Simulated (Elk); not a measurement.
# SrTe (Fm-3m): optical spectra by all-electron TDDFT kernels and BSE, part 2 of 2

Can a cheap TDDFT kernel stand in for the Bethe-Salpeter equation in SrTe (Fm-3m)?

Elk 11.2.3 (patched build); PBE with a scissors shift, linear response and BSE, all-electron APW+lo. Known limits of the many-body steps: not at the basis limit; bindings not settled in the k mesh.

So far. Step 8 (Adiabatic LDA kernel): ε(0) = 5.49, tallest peak 7.89 at 4.65 eV. Step 10 (BSE): ε(0) = 5.52, tallest peak 10.2 at 3.15 eV; lowest state 2.720 eV.

## 11. BSE, triplet (no exchange term)

Level of this step: Bethe-Salpeter equation on PBE with a scissors shift, all-electron APW+lo (Elk).

Contents of elk.in:

```
tasks
  185
  186
  187

xctype
  20

rgkmax
  8.5

gmaxvr
  18.0

lmaxapw
  10

lmaxo
  8

nxlo
  2

lorbcnd
  .true.

autolinengy
  .true.

tshift
  .false.

ngridk
  4 4 4

vkloff
  0.05 0.15 0.25

nempty
  10

swidth
  0.00551

scissor
  0.02254

gmaxrf
  2.5

wplot
  242 100 0
  0.0 0.4450

optcomp
  1 1
  2 2
  3 3

nvbse
  3

ncbse
  3

hxbse
  .false.

sppath
  './'

avec
  0.0000000000 6.3416096560 6.3416096560
  6.3416096560 -0.0000000000 6.3416096560
  6.3416096560 6.3416096560 0.0000000000

atoms
  2
  'Sr.in'
  1
  0.0000000000 0.0000000000 0.0000000000
  'Te.in'
  1
  0.5000000000 0.5000000000 0.5000000000
```

The run is started by

```
$ OMP_NUM_THREADS=4 elk > log
```

Numbers of over 12 decimals in the logs are rounded to 6 here.

What it wrote:

```text
┌─────────────────────────────────┐
│ Elk code version 11.2.3 started │
└─────────────────────────────────┘

Info(readinput): the functional depends on the density's gradient
 muffin-tin radial points multiplied by    2.00000
 (not where nrmtscf is given)

┌────────────────────┐
│ Current task : 185 │
└────────────────────┘

Info(writehmlbse): setting up BSE Hamiltonian matrix
Info(hmldbse): 1 of 64 k-points
Info(hmldbse): 2 of 64 k-points
[... further progress lines ...]

Info(writehmlbse): BSE Hamiltonian matrix written to HMLBSE.OUT

┌────────────────────┐
│ Current task : 186 │
└────────────────────┘
Info(writeevbse): diagonalising the BSE Hamiltonian matrix

Info(writeevbse):
 BSE eigenvectors and eigenvalues written to EVBSE.OUT
 BSE eigenvalues written to EIGVAL_BSE.OUT

┌────────────────────┐
│ Current task : 187 │
└────────────────────┘

Info(dielectric_bse):
 dielectric tensor written to EPSILON_BSE_ij.OUT
 for components
  i = 1, j = 1
  i = 2, j = 2
  i = 3, j = 3

┌──────────────────┐
│ Elk code stopped │
└──────────────────┘
```

The job ended after 39 s (4 threads of Arm Neoverse V2, shared host; peak memory 0.21 GiB).

The lowest triplet lies at 2.682 eV; without spin-orbit coupling triplets are dark, so no spectrum is read.

## 12. BSE, no direct term

elk.in, as its differences from that of step 11:

```diff
@@ -65,3 +65,3 @@
 
-hxbse
+hdbse
   .false.
```

The run is started by

```
$ OMP_NUM_THREADS=4 elk > log
```

What it wrote:

```text
┌─────────────────────────────────┐
│ Elk code version 11.2.3 started │
└─────────────────────────────────┘

Info(readinput): the functional depends on the density's gradient
 muffin-tin radial points multiplied by    2.00000
 (not where nrmtscf is given)

┌────────────────────┐
│ Current task : 185 │
└────────────────────┘

Info(writehmlbse): setting up BSE Hamiltonian matrix
Info(hmlxbse): 1 of 64 k-points
Info(hmlxbse): 2 of 64 k-points
[... further progress lines ...]

Info(writehmlbse): BSE Hamiltonian matrix written to HMLBSE.OUT

┌────────────────────┐
│ Current task : 186 │
└────────────────────┘
Info(writeevbse): diagonalising the BSE Hamiltonian matrix

Info(writeevbse):
 BSE eigenvectors and eigenvalues written to EVBSE.OUT
 BSE eigenvalues written to EIGVAL_BSE.OUT

┌────────────────────┐
│ Current task : 187 │
└────────────────────┘

Info(dielectric_bse):
 dielectric tensor written to EPSILON_BSE_ij.OUT
 for components
  i = 1, j = 1
  i = 2, j = 2
  i = 3, j = 3

┌──────────────────┐
│ Elk code stopped │
└──────────────────┘
```

The job ended after 9.9 s (4 threads; peak memory 0.23 GiB).

ε(0) = 4.56, tallest peak 8.56 at 7.11 eV; lowest state 3.154 eV.

## 13. BSE, fewer transitions

elk.in, as its differences from that of step 12:

```diff
@@ -60,9 +60,6 @@
 nvbse
-  3
+  2
 
 ncbse
-  3
-
-hdbse
-  .false.
+  2
```

The run is started by

```
$ OMP_NUM_THREADS=4 elk > log
```

What it wrote:

```text
┌─────────────────────────────────┐
│ Elk code version 11.2.3 started │
└─────────────────────────────────┘

Info(readinput): the functional depends on the density's gradient
 muffin-tin radial points multiplied by    2.00000
 (not where nrmtscf is given)

┌────────────────────┐
│ Current task : 185 │
└────────────────────┘

Info(writehmlbse): setting up BSE Hamiltonian matrix
Info(hmlxbse): 1 of 64 k-points
Info(hmlxbse): 4 of 64 k-points
[... further progress lines ...]

Info(writehmlbse): BSE Hamiltonian matrix written to HMLBSE.OUT

┌────────────────────┐
│ Current task : 186 │
└────────────────────┘
Info(writeevbse): diagonalising the BSE Hamiltonian matrix

Info(writeevbse):
 BSE eigenvectors and eigenvalues written to EVBSE.OUT
 BSE eigenvalues written to EIGVAL_BSE.OUT

┌────────────────────┐
│ Current task : 187 │
└────────────────────┘

Info(dielectric_bse):
 dielectric tensor written to EPSILON_BSE_ij.OUT
 for components
  i = 1, j = 1
  i = 2, j = 2
  i = 3, j = 3

┌──────────────────┐
│ Elk code stopped │
└──────────────────┘
```

The job ended after 31 s (4 threads; peak memory 0.21 GiB; 2.3 min of CPU time).

ε(0) = 4.60, tallest peak 9.26 at 3.90 eV; lowest state 2.724 eV.

## 14. BSE, beyond Tamm-Dancoff

elk.in, as its differences from that of step 13:

```diff
@@ -60,6 +60,9 @@
 nvbse
-  2
+  3
 
 ncbse
-  2
+  3
+
+bsefull
+  .true.
```

The run is started by

```
$ OMP_NUM_THREADS=4 elk > log
```

What it wrote:

```text
┌─────────────────────────────────┐
│ Elk code version 11.2.3 started │
└─────────────────────────────────┘

Info(readinput): the functional depends on the density's gradient
 muffin-tin radial points multiplied by    2.00000
 (not where nrmtscf is given)

┌────────────────────┐
│ Current task : 185 │
└────────────────────┘

Info(writehmlbse): setting up BSE Hamiltonian matrix
Info(hmlxbse): 2 of 64 k-points
Info(hmlxbse): 1 of 64 k-points
[... further progress lines ...]

Info(writehmlbse): BSE Hamiltonian matrix written to HMLBSE.OUT

┌────────────────────┐
│ Current task : 186 │
└────────────────────┘
Info(writeevbse): diagonalising the BSE Hamiltonian matrix

Info(writeevbse):
 BSE eigenvectors and eigenvalues written to EVBSE.OUT
 BSE eigenvalues written to EIGVAL_BSE.OUT

┌────────────────────┐
│ Current task : 187 │
└────────────────────┘

Info(dielectric_bse):
 dielectric tensor written to EPSILON_BSE_ij.OUT
 for components
  i = 1, j = 1
  i = 2, j = 2
  i = 3, j = 3

┌──────────────────┐
│ Elk code stopped │
└──────────────────┘
```

It took 84 s on 4 threads; peak memory 0.24 GiB; 5.6 min of CPU time.

ε(0) = 5.53, tallest peak 10.2 at 3.15 eV; lowest state 2.719 eV.

## 15. BSE, a keyword of another program

elk.in, as its differences from that of step 14:

```diff
@@ -65,4 +65,4 @@
 
-bsefull
-  .true.
+nbandso
+  4
```

The run is started by

```
$ OMP_NUM_THREADS=4 elk > log
```

What it wrote:

```text
┌─────────────────────────────────┐
│ Elk code version 11.2.3 started │
└─────────────────────────────────┘

Error(readinput): invalid block name : nbandso
```

Elapsed: 0.01 s, on 4 threads; peak memory 0.05 GiB.

The run stopped with an error after 0.01 s.

The program's words: Error(readinput): invalid block name : nbandso

The fault put into this input: a keyword that this program doesn't know.

## 16. The spectra together

All on the shifted 4×4×4 mesh, broadened by 0.15 eV. Times are wall times on 4 threads of Arm Neoverse V2, shared host, good to a factor of about two. BSE times leave out the screening step.

```
                          level  ε(0)  tallest peak (eV)  height  lowest state (eV)  binding (eV)   time
          independent particles  6.11               4.65    9.42                  -             -  1.8 s
          RPA with local fields  5.33               4.65    7.78                  -             -  6.1 s
               bootstrap kernel  5.94               4.40    9.67                  -             -  6.2 s
           adiabatic LDA kernel  5.49               4.65    7.89                  -             -    9 s
                            BSE  5.52               3.15    10.2              2.720         0.427   48 s
BSE, triplet (no exchange term)     -                  -       -              2.682         0.464   39 s
            BSE, no direct term  4.56               7.11    8.56              3.154        -0.008  9.9 s
         BSE, fewer transitions  4.60               3.90    9.26              2.724         0.422   31 s
       BSE, beyond Tamm-Dancoff  5.53               3.15    10.2              2.719         0.427   84 s
```

## 17. Results

```json
{"PBE gap": "1.78 eV", "TB09 gap": "2.45 eV (loop not fully converged; the shift rests on it)", "lowest exciton, BSE": "2.72 eV (not settled in the k mesh)", "kernel nearest to BSE": "bootstrap kernel"}
```

In words: Judged by the weight under ε₂ up to 1 eV above the direct gap, bootstrap kernel comes nearest to BSE (58 % of it); the others hold 51 % (independent particles), 43 % (adiabatic LDA kernel) and 39 % (RPA with local fields). BSE puts the lowest exciton at 2.72 eV, 0.43 eV under the least direct gap on this mesh; one mesh cell's Coulomb term is 0.45 eV, so the binding is not shown settled. Local fields lower ε(0) from 6.11 to 5.33. BSE gives 5.52 from its narrow window of bands, against 4.56 without the direct term. No kernel puts its tallest peak under the direct gap; smaller peaks under it are not judged by this test. The variant «triplet (no exchange term)» moves the lowest state by −0.037 eV. The variant «no direct term» moves the lowest state by +0.434 eV. The variant «fewer transitions» moves the lowest state by +0.005 eV. The variant «beyond Tamm-Dancoff» moves the lowest state by under 1 meV. The mesh is coarse, so peak shapes are jagged and only trends between levels carry over. The shifted mesh breaks the symmetry, so axes that should agree can differ.

[Paths, hosts, dates, memory and timing lines, banners, echoed tables and standing remarks are left out of the program output.]

[Logs are printed without paths, hosts, clocks, repeated set-up lines and the standing remarks that a program may print on its own settings, such as how far it seeks lower states.]

[Runs of the session that timed out or met a known fault of the program may be left out.]

[Hosts, paths, dates, database ids (printed as entryN), source tags and the programs' standing remarks are cut or masked in the printed files.]
